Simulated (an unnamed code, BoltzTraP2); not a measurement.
# Band extrema and thermoelectric coefficients of BaO2, part 2 of 4

Aim: where do the bands of BaO2 have their extrema, how heavy are electrons and holes, and what Seebeck coefficient follows?

unnamed code; DFT LDA, scalar-relativistic, plane waves, PAW.

So far, gap on the ground-state mesh (eV): step 2 (a first look on a coarse mesh) 2.30; step 3 (relaxing cell and atoms) 1.66.

**4. Relaxation**

Band edges move by tens of meV for each per cent of volume, so cell and ions are relaxed before anything is read from the bands.

The input, input.yaml:

```yaml
crystal:
  lattice:
    - [1.9406599635, -3.3938819329, 0.0]
    - [1.9406599635, 3.3938819329, 0.0]
    - [0.0, 0.0, 3.4459786785]
  atoms:
    - { symbol: Ba, position: [0.0, 0.0, 0.0] }
    - { symbol: O, position: [0.3919269446, 0.6080730554, 0.5] }
    - { symbol: O, position: [0.6080730554, 0.3919269446, 0.5] }
kpoints:
  mp_grid: { grid: [8, 8, 8] }
hamiltonian:
  xc: lda
scf:
  occupations: { method: gaussian, width: 0.02 }
output:
  forces: true
  stress: true
  eigenvalues: true
  write_density: true
  write_potential: true
  elf: true
  volumetric_format: npy
relax:
  adjacent_minimum: "off"
  f_tol: 0.005
  max_steps: 80
  cell: { stress_tol: 0.05 }
```

Started as:

```bash
$ dft run input.yaml --threads 2 --pin off --max-ram 5120MiB --backend cpu --events-out ev --progress --plain --runs-dir out
```

Numbers of over 12 decimals in the logs are rounded to 6 here.

The program printed:

```text
[...]
Crystal: 3 atoms, lattice volume = 45.393 Å³
Basis set: ecut = 420 eV, 911 PW (Γ)
Bands: 15, of which v1, the nominal top of the filled ones, is band 11 counted from 1 (10 counted from 0)
Symmetry: 8 space group operations
[...]
k-points: 105 of 512
[...]
SCF iter   1: F=—  HF=-6890.663480 eV  |F-HF|=—  |Δ(HF+E_count)|=         —  Δρ=1.92e-2  dr2=1.48e-1  ethr=1.77e-3  ⟨swp⟩=8.4  Hψ=11692  notcnv=0
[...]
SCF iter   6: F=-6890.622890 eV  HF=-6890.622890 eV  |F-HF|=3.09e-11  |Δ(HF+E_count)|=   2.48e-9  Δρ=3.30e-6  dr2=1.40e-9  ethr=3.42e-10  ⟨swp⟩=6.3  Hψ=9991  notcnv=0
SCF 1 converged in 6 iterations: F = -6890.622890 eV  dr2 = 1.40e-9
[...]
relax step   1: F+E_penalty+E_count = -6890.62289003 eV  Δ(F+E_penalty+E_count) = +0.000e0 eV  max|allowed force component| = 5.957e-3 eV/Å  Δτ_max = 0.0000 Å  P = +0.036 GPa  Ω = 45.393 Å³  (6 SCF iters, dr2 threshold 1.00e-7 eV, accepted)
Crystal: 3 atoms, lattice volume = 45.575 Å³
Basis set: ecut = 420 eV, 919 PW (Γ)
[...]
SCF iter   6: F=-6890.621867 eV  HF=-6890.621867 eV  |F-HF|=3.18e-11  |Δ(HF+E_count)|=  3.66e-10  Δρ=1.47e-6  dr2=2.17e-10  ethr=3.39e-11  ⟨swp⟩=6.0  Hψ=9304  notcnv=0
SCF 2 converged in 6 iterations: F = -6890.621867 eV  dr2 = 2.17e-10
relax step   2: F+E_penalty+E_count = -6890.62186738 eV  Δ(F+E_penalty+E_count) = +1.023e-3 eV  max|allowed force component| = 1.156e-2 eV/Å  Δτ_max = 0.0060 Å  P = +0.100 GPa  Ω = 45.575 Å³  energy of the carried Pulay correction = -8.322e-4 eV  (6 SCF iters, dr2 threshold 3.00e-7 eV, rejected (line search))
Crystal: 3 atoms, lattice volume = 45.511 Å³
[...]
SCF iter   7: F=-6890.622797 eV  HF=-6890.622797 eV  |F-HF|=9.09e-13  |Δ(HF+E_count)|=  8.19e-12  Δρ=4.03e-8  dr2=2.88e-13  ethr=1.00e-12  ⟨swp⟩=5.6  Hψ=6755  notcnv=0
SCF 3 converged in 7 iterations: F = -6890.622797 eV  dr2 = 2.88e-13
relax step   3: F+E_penalty+E_count = -6890.62279713 eV  Δ(F+E_penalty+E_count) = +9.290e-5 eV  max|allowed force component| = 2.443e-3 eV/Å  Δτ_max = 0.0029 Å  P = +0.022 GPa  Ω = 45.511 Å³  energy of the carried Pulay correction = -5.396e-4 eV  (7 SCF iters, accepted)
[...]
relax step   4: F+E_penalty+E_count = -6890.62250404 eV  Δ(F+E_penalty+E_count) = +2.931e-4 eV  max|allowed force component| = 7.025e-3 eV/Å  Δτ_max = 0.0017 Å  P = +0.014 GPa  Ω = 45.588 Å³  energy of the carried Pulay correction = -8.932e-4 eV  (6 SCF iters, accepted)
[...]
relax step   5: F+E_penalty+E_count = -6890.62247013 eV  Δ(F+E_penalty+E_count) = +3.391e-5 eV  max|allowed force component| = 6.409e-3 eV/Å  Δτ_max = 0.0001 Å  P = +0.011 GPa  Ω = 45.596 Å³  energy of the carried Pulay correction = -9.280e-4 eV  (6 SCF iters, accepted)
[...]
relax step   6: F+E_penalty+E_count = -6890.62246556 eV  Δ(F+E_penalty+E_count) = +4.572e-6 eV  max|allowed force component| = 1.028e-4 eV/Å  Δτ_max = 0.0001 Å  P = +0.001 GPa  Ω = 45.597 Å³  energy of the carried Pulay correction = -9.335e-4 eV  (6 SCF iters, accepted)
[...]
relax step   7: F+E_penalty+E_count = -6890.62293601 eV  Δ(F+E_penalty+E_count) = -4.705e-4 eV  max|allowed force component| = 1.064e-3 eV/Å  Δτ_max = 0.0000 Å  P = +0.021 GPa  Ω = 45.597 Å³  stress off target by 1.60e-1 GPa  SCF on the basis re-selected at this cell (its energy is not comparable with the rows above)  (6 SCF iters)
[...]
relax step   8: F+E_penalty+E_count = -6890.62315634 eV  Δ(F+E_penalty+E_count) = -2.203e-4 eV  max|allowed force component| = 6.767e-5 eV/Å  Δτ_max = 0.0018 Å  P = -0.012 GPa  Ω = 45.525 Å³  energy of the carried Pulay correction = +1.319e-4 eV  (6 SCF iters, accepted)
[...]
SCF iter   6: F=-6890.623043 eV  HF=-6890.623043 eV  |F-HF|=2.73e-12  |Δ(HF+E_count)|=  9.09e-13  Δρ=2.56e-8  dr2=2.69e-13  ethr=1.00e-12  ⟨swp⟩=3.9  Hψ=6296  notcnv=0
SCF 9 converged in 6 iterations: F = -6890.623043 eV  dr2 = 2.69e-13
relax step   9: F+E_penalty+E_count = -6890.62304284 eV  Δ(F+E_penalty+E_count) = +1.135e-4 eV  max|allowed force component| = 2.901e-4 eV/Å  Δτ_max = 0.0000 Å  P = -0.015 GPa  Ω = 45.525 Å³  stress off target by 3.65e-2 GPa  SCF on the basis re-selected at this cell (its energy is not comparable with the rows above)  (6 SCF iters)
[...]
SCF converged after 6 iterations
Free energy (F): -6890.623043 eV
[...]
Internal energy: -6890.623043 eV  (E = F + TS)
E sigma→0 (E₀):  -6890.623043 eV
Fermi energy:    10.571592 eV
[...]
--- Forces (eV/Å), atoms counted from 1 ---
  atom   1  Ba     0.00000000     0.00000000     0.00000000
  atom   2  O      0.00000000    -0.00029010     0.00000000
  atom   3  O      0.00000000     0.00029010     0.00000000
  max |Σ_I F_I| component: 1.58e-30 eV/Å
--- Stress (GPa, compression-positive) ---
        0.005895       0.000000       0.000000
        0.000000      -0.036486       0.000000
        0.000000       0.000000      -0.014614
  P = ⅓ Tr σ = -0.0151 GPa (-0.151 kbar)
--- Band table (eV; the first three rows and the last of 105) ---
  k-point 0: bands = [... 7 lower, 6.0013, 6.5002, 7.8199, 9.5931, 11.4145, 14.6076, 14.6156, 15.9127]
  k-point 1: bands = [... 7 lower, 5.7065, 6.2394, 7.8836, 9.4765, 11.9311, 14.4276, 14.6227, 16.1318]
  k-point 2: bands = [... 7 lower, 5.0611, 5.6245, 8.0481, 9.2173, 13.0190, 13.9304, 14.7621, 15.5279]
  k-point 104: bands = [... 7 lower, 4.3577, 4.8697, 8.9713, 9.7287, 12.3207, 16.2564, 16.3528, 18.3962]
--- Relaxed structure (7 steps of the walk, 6 accepted, 2 SCFs on fresh bases) ---
[...]
cell:  # Å, volume = 45.5252 Å³
    - [1.940709, -3.407257, 0.0]
    - [1.940709, 3.407257, 0.0]
    - [0.0, 0.0, 3.442361]
  atoms:
    - { symbol: Ba, position: [0, 0, 0.0] }
    - { symbol: O, position: [0.392336, 0.607664, 0.5] }
    - { symbol: O, position: [0.607664, 0.392336, 0.5] }
```

Run time: 24 s. Hardware: 2 threads of Arm Neoverse V1, shared host; peak memory 0.37 GiB.

The steps of the relaxation:

| step | energy less that of the first step (eV) | largest force component (eV/Å) | pressure (GPa) | volume (Å³) |
| --- | --- | --- | --- | --- |
| 1 | 0.0000 | 0.0060 | 0.04 | 45.39 |
| 2 | 0.0010 | 0.0116 | 0.10 | 45.58 |
| 3 | 0.0001 | 0.0024 | 0.02 | 45.51 |
| 4 | 0.0004 | 0.0070 | 0.01 | 45.59 |
| 5 | 0.0004 | 0.0064 | 0.01 | 45.60 |
| 6 | 0.0004 | 0.0001 | 0.00 | 45.60 |
| 7* | 0.0000 | 0.0011 | 0.02 | 45.60 |
| 8 | -0.0003 | 0.0001 | -0.01 | 45.53 |
| 9* | -0.0002 | 0.0003 | -0.02 | 45.53 |

Relaxation steps marked * repeat the geometry before them on a plane-wave basis chosen anew for their cell, so energy and pressure can jump there. Relaxation step 2 was tried and not accepted.

The run keeps the 8 symmetry operations that it works with, so distortions that break them were not tested.

| conventional cell, symmetrised | before | after | change |
| --- | --- | --- | --- |
| a (Å) | 3.881 | 3.881 | +0.0 % |
| b (Å) | 6.788 | 6.815 | +0.4 % |
| c (Å) | 3.446 | 3.442 | -0.1 % |
| volume (Å³/atom) | 15.13 | 15.18 | +0.3 % |

Final coordinates:

```
Ba O
1.0
     1.94071   -3.40726    0.00000
     1.94071    3.40726    0.00000
     0.00000    0.00000    3.44236
Ba O
1 2
Cartesian
  0.0000 0.0000 0.0000
  1.9407 0.7337 1.7212
  1.9407 -0.7337 1.7212
```

Numbers from this step:

| Quantity | Value |
| --- | --- |
| free energy | -6890.6230 eV |
| pressure | -0.01507 GPa |
| volume per atom | 15.18 Å³ |
| gap on the ground-state mesh | 1.686 eV |
| direct gap on the ground-state mesh | 1.821 eV |

ELF in the ab plane of the cell as run, not the conventional one, at fractional z = 0.500, with atoms of O within 0.2 Å of it. It is the smooth field of the valence electrons, not physical close to the nuclei.

Ten even steps from '0' (0.02) to '9' (0.87), each cell a mean:
```
00000013441000
00000258862000
00013799962000
00036889841221
00377657634664
01697446668984
03898667679983
15998666458951
15875466468720
12322588776300
00002799973100
00003898630000
00002553100000
00001110000000
```
Columns run along a (3.9 Å), rows up along b (3.9 Å). Atoms in or near the plane, at fractional coordinates: O at (0.39, 0.61), O at (0.61, 0.39).

Valence density in the ab plane of the cell as run, not the conventional one, at fractional z = 0.500, with atoms of O within 0.2 Å of it. It is the smooth field of the valence electrons, not physical close to the nuclei.

Ten even steps from '0' (0.0 e/Å³) to '9' (6.9 e/Å³), each cell a mean:
```
00000000000000
00000000000000
00000122100000
00001365200000
00013895200000
00027973222100
00137642355200
00022224796200
00001126983100
00000127731000
00000023210000
00000001000000
00000000000000
00000000000000
```
Columns run along a (3.9 Å), rows up along b (3.9 Å). Atoms in or near the plane, at fractional coordinates: O at (0.39, 0.61), O at (0.61, 0.39).

Electrostatic potential energy in the ab plane of the cell as run, not the conventional one, at fractional z = 0.500, with atoms of O within 0.2 Å of it. With pseudopotentials it is smooth inside the atoms' cores, unlike the true potential.

Ten even steps from '_' (-45 eV) to '@' (15 eV), each cell a mean:
```
@@@@@@@@@@@@@@@@@@@@@@@@@@@@
@@@@@@@@@@@@@@@@@@@@@@@@@@@@
@@@@@@@@@@%%****%%@@@@@@@@@@
@@@@@@@@##==::--**@@@@@@@@@@
@@@@@@%%--____::**%%@@@@@@@@
@@@@@@++::____--******%%@@@@
@@@@@@++::..::++--::--**@@@@
@@@@@@**++++**::____::**@@@@
@@@@@@@@%%%%++..____==%%@@@@
@@@@@@@@@@%%++::::--##@@@@@@
@@@@@@@@@@@@**++++%%@@@@@@@@
@@@@@@@@@@@@@@@@@@@@@@@@@@@@
@@@@@@@@@@@@@@@@@@@@@@@@@@@@
%%@@@@@@@@@@@@@@@@@@@@@@@@@@
```
Columns run along a (3.9 Å; values clipped at the 3rd and 97th percentile), rows up along b (3.9 Å). Atoms in or near the plane, at fractional coordinates: O at (0.39, 0.61), O at (0.61, 0.39).

**5. Tighter thresholds**

The runs that follow take small differences, which need a base closer to rest than an ordinary relaxation gives.

The input, input.yaml:

```yaml
crystal:
  lattice:
    - [1.9407091469, -3.407256664, 0.0]
    - [1.9407091469, 3.407256664, 0.0]
    - [0.0, 0.0, 3.4423607899]
  atoms:
    - { symbol: Ba, position: [0.0, 0.0, 0.0] }
    - { symbol: O, position: [0.3923360155, 0.6076639845, 0.5] }
    - { symbol: O, position: [0.6076639845, 0.3923360155, 0.5] }
kpoints:
  mp_grid: { grid: [8, 8, 8] }
hamiltonian:
  xc: lda
scf:
  occupations: { method: fixed }
output:
  forces: true
  stress: true
  eigenvalues: true
relax:
  adjacent_minimum: "off"
  f_tol: 0.001
  max_steps: 60
  cell: { stress_tol: 0.01 }
```

The program printed:

```text
[...]
Crystal: 3 atoms, lattice volume = 45.525 Å³
Basis set: ecut = 420 eV, 911 PW (Γ)
Bands: 15, of which v1, the nominal top of the filled ones, is band 11 counted from 1 (10 counted from 0)
Symmetry: 8 space group operations
[...]
k-points: 105 of 512
[...]
k-point 104: bands = [... 7 lower, 4.3653, 4.8792, 8.9814, 9.7409, 12.3299, 16.2719, 16.3669, 18.4074]
--- Relaxed structure (5 steps of the walk, 5 accepted, 2 SCFs on fresh bases) ---
[...]
cell:  # Å, volume = 45.4945 Å³
    - [1.941397, -3.404729, 0.0]
    - [1.941397, 3.404729, 0.0]
    - [0.0, 0.0, 3.441378]
  atoms:
    - { symbol: Ba, position: [0, 0, 0.0] }
    - { symbol: O, position: [0.392261, 0.607739, 0.5] }
    - { symbol: O, position: [0.607739, 0.392261, 0.5] }
[key lines of the parts left out:]
SCF converged after 5 iterations
Free energy (F): -6890.623019 eV
Fermi energy:    9.740892 eV
P = ⅓ Tr σ = -0.0015 GPa (-0.015 kbar)
```

Wall time 17 s (2 threads); peak memory 0.36 GiB; 33 s of CPU time.

Little changed from the start: no atom moved by 0.005 Å and no cell edge by 0.1 %.

This step gave:

- pressure: -0.001496 GPa
- volume per atom: 15.16 Å³
- gap on the ground-state mesh: 1.681 eV
- direct gap on the ground-state mesh: 1.818 eV

**6. Bands over the whole zone**

A mesh of 12×12×12 points at fixed density shows where the extrema lie and feeds the interpolation.

The input, input.yaml:

```yaml
crystal:
  lattice:
    - [1.9413969823, -3.4047285825, 0.0]
    - [1.9413969823, 3.4047285825, 0.0]
    - [0.0, 0.0, 3.4413777361]
  atoms:
    - { symbol: Ba, position: [0.0, 0.0, 0.0] }
    - { symbol: O, position: [0.3922613319, 0.6077386681, 0.5] }
    - { symbol: O, position: [0.6077386681, 0.3922613319, 0.5] }
kpoints:
  mp_grid: { grid: [8, 8, 8] }
  band_path:
    path:
      - [[0.0, 0.0, 0.0], [-0.5, 0.5, 0.0], [-0.33128375, 0.66871625, 0.0]]
      - [[0.33128375, 0.33128375, 0.0], [0.0, 0.0, 0.0], [0.0, 0.0, 0.5], [0.33128375, 0.33128375, 0.5]]
      - [[-0.33128375, 0.66871625, 0.5], [-0.5, 0.5, 0.5], [-0.5, 0.5, 0.0]]
      - [[0.0, 0.0, 0.0], [0.0, 0.5, 0.0], [0.0, 0.5, 0.5], [0.0, 0.0, 0.5], [-0.5, 0.5, 0.5]]
    npoints: 8
hamiltonian:
  xc: lda
scf:
  occupations: { method: gaussian, width: 0.01 }
  n_extra_bands: 9
output:
  eigenvalues: true
  boltztrap: { nscf_kmesh: [12, 12, 12] }
checkpoint:
  read: start.run
  write: ck
  compress: false
  write_wavefunctions: false
  write_every: 100000
```

The program printed:

```text
[...]
Crystal: 3 atoms, lattice volume = 45.495 Å³
Basis set: ecut = 420 eV, 911 PW (Γ)
Bands: 20, of which v1, the nominal top of the filled ones, is band 11 counted from 1 (10 counted from 0)
Symmetry: 8 space group operations
[...]
k-points: 105 of 512
[...]
SCF iter   7: F=-6890.623019 eV  HF=-6890.623019 eV  |F-HF|=9.09e-13  |Δ(HF+E_count)|=  9.09e-13  Δρ=3.47e-8  dr2=4.15e-13  ethr=1.00e-12  ⟨swp⟩=1.1  Hψ=4698  notcnv=0
SCF 1 converged in 7 iterations: F = -6890.623019 eV  dr2 = 4.15e-13
[...]
NSCF: frozen V_eff on 92 k-points
[...]
SCF converged after 7 iterations
Free energy (F): -6890.623019 eV
[...]
Internal energy: -6890.623019 eV  (E = F + TS)
E sigma→0 (E₀):  -6890.623019 eV
Fermi energy:    10.581552 eV
[...]
--- Band table (eV; the first three rows and the last of 105) ---
  k-point 0: bands = [... 7 lower, 6.0104, 6.5109, 7.8247, 9.6047, 11.4222, 14.6163, 14.6355, 15.9250, ... 5 higher]
  k-point 1: bands = [... 7 lower, 5.7154, 6.2501, 7.8885, 9.4877, 11.9399, 14.4351, 14.6427, 16.1369, ... 5 higher]
  k-point 2: bands = [... 7 lower, 5.0696, 5.6349, 8.0535, 9.2274, 13.0312, 13.9359, 14.7799, 15.5320, ... 5 higher]
  k-point 104: bands = [... 7 lower, 4.3653, 4.8792, 8.9814, 9.7409, 12.3299, 16.2719, 16.3669, 18.4074, ... 5 higher]
```

Run time: 8.9 s. Hardware: 2 threads; peak memory 0.36 GiB; 17 s of CPU time.

Electronic bands along the path, in eV, zero at the Fermi level of the run; v1 is the highest filled band, c1 the lowest empty one:

| point | v4 | v3 | v2 | v1 | c1 | c2 | c3 | c4 |
| --- | --- | --- | --- | --- | --- | --- | --- | --- |
| Γ | -4.57 | -4.07 | -2.76 | -0.98 | 0.84 | 4.04 | 4.05 | 5.34 |
| halfway | -4.61 | -4.43 | -1.83 | -1.43 | 1.11 | 2.73 | 4.54 | 6.22 |
| Y | -4.64 | -4.60 | -1.97 | -1.01 | 1.43 | 2.88 | 4.12 | 6.82 |
| halfway | -4.92 | -4.88 | -1.88 | -1.05 | 1.90 | 2.99 | 4.55 | 6.33 |
| C0 | -5.40 | -5.32 | -1.66 | -1.16 | 3.04 | 3.26 | 4.75 | 5.07 |
| jump to Σ0 | -5.40 | -5.32 | -1.66 | -1.16 | 3.04 | 3.26 | 4.75 | 5.07 |
| halfway | -5.34 | -5.11 | -1.92 | -1.16 | 2.38 | 3.93 | 4.28 | 4.62 |
| Γ | -4.57 | -4.07 | -2.76 | -0.98 | 0.84 | 4.04 | 4.05 | 5.34 |
| halfway | -5.51 | -4.95 | -2.53 | -1.35 | 2.45 | 3.35 | 4.20 | 4.95 |
| Z | -6.36 | -5.81 | -2.27 | -1.67 | 2.59 | 2.83 | 4.18 | 6.22 |
| halfway | -4.68 | -4.36 | -2.62 | -2.43 | 3.31 | 3.63 | 5.50 | 6.34 |
| A0 | -4.67 | -4.57 | -2.26 | -2.05 | 2.96 | 5.70 | 6.36 | 6.42 |
| jump to E0 | -4.67 | -4.57 | -2.26 | -2.05 | 2.96 | 5.70 | 6.36 | 6.42 |
| halfway | -5.66 | -5.61 | -1.81 | -1.31 | 2.23 | 5.87 | 5.96 | 7.24 |
| T | -6.22 | -5.70 | -1.60 | -0.84 | 1.75 | 5.69 | 5.79 | 7.83 |
| halfway | -5.61 | -5.48 | -1.85 | -0.93 | 2.42 | 3.45 | 6.07 | 6.09 |
| Y | -4.64 | -4.60 | -1.97 | -1.01 | 1.43 | 2.88 | 4.12 | 6.82 |
| jump to Γ | -4.57 | -4.07 | -2.76 | -0.98 | 0.84 | 4.04 | 4.05 | 5.34 |
| halfway | -5.11 | -4.93 | -2.02 | -1.16 | 1.92 | 2.90 | 4.62 | 5.97 |
| S | -5.84 | -5.65 | -1.33 | -1.21 | 1.87 | 3.17 | 4.96 | 6.70 |
| halfway | -4.84 | -4.73 | -2.25 | -1.61 | 2.79 | 4.20 | 6.06 | 6.14 |
| R | -4.08 | -4.04 | -2.93 | -2.00 | 3.48 | 4.72 | 5.71 | 5.98 |
| halfway | -5.12 | -4.95 | -2.37 | -2.25 | 3.33 | 3.81 | 5.43 | 5.84 |
| Z | -6.36 | -5.81 | -2.27 | -1.67 | 2.59 | 2.83 | 4.18 | 6.22 |
| halfway | -6.24 | -6.16 | -1.89 | -1.51 | 3.54 | 4.27 | 5.00 | 5.44 |
| T | -6.22 | -5.70 | -1.60 | -0.84 | 1.75 | 5.69 | 5.79 | 7.83 |

The electronic bands as a text plot (rows in eV, shown from -6.4 to 5.6 only; labels by their first letter):

```
    5.4 |++           ++++ +      +      +  ++    +           +++
    4.9 |++     ++++++    +   ++       +  +  +++++   ++  +   ++
    4.4 |  +++++  +++++   ++++   +      +  ++      ++  ++ +++++
    3.9 |          +++++++      +           +
    3.4 |+       ++       +    ++++          +   ++  ++++++  ++
    2.9 | ++++++++ +       ++++    +     +++  +++  ++    ++++
    2.4 |       +   +     +         +   +      +  +        +   +
    1.9 |      +     +   +           +++  +   + ++              +
    1.4 |   +++       +                    + +
    0.9 |+++           ++                   +
    0.4 |
   -0.1 |
   -0.6 |                             **
   -1.1 |**  **************          *  ***********            **
   -1.6 |  **   ****       ***      *****      * ****      ******
   -2.1 |    ***    **     *****  ***    *** **    * **********
   -2.6 |**           *****   *****         *       *  **
   -3.1 |                                            **
   -3.6 |
   -4.1 |**            **       ***         *        ***
   -4.6 |*******     *****     *   *       ***     **  **
   -5.1 |       ** ***   **   **   **    **  **          *
   -5.6 |        ***      *****     *****      ****      ****   *
   -6.1 |                  ***       ***                  *******
         Γ    Y C|Σ    Γ    Z     A|E T   Y|Γ   S     R    Z    T
```

The path shows an indirect gap of 1.68 eV (valence top at T, conduction bottom at Γ). The least direct gap is 1.82 eV.

(Continued in part 3 of 4.)

[Launcher and loader lines and one remark on files are left out of these logs.]

[Logs are printed without paths, hosts, clocks, repeated set-up lines and the standing remarks that a program may print on its own settings, such as how far it seeks lower states.]

[Hosts, paths, dates, database ids (printed as entryN), source tags and the programs' standing remarks are cut or masked in the printed files.]
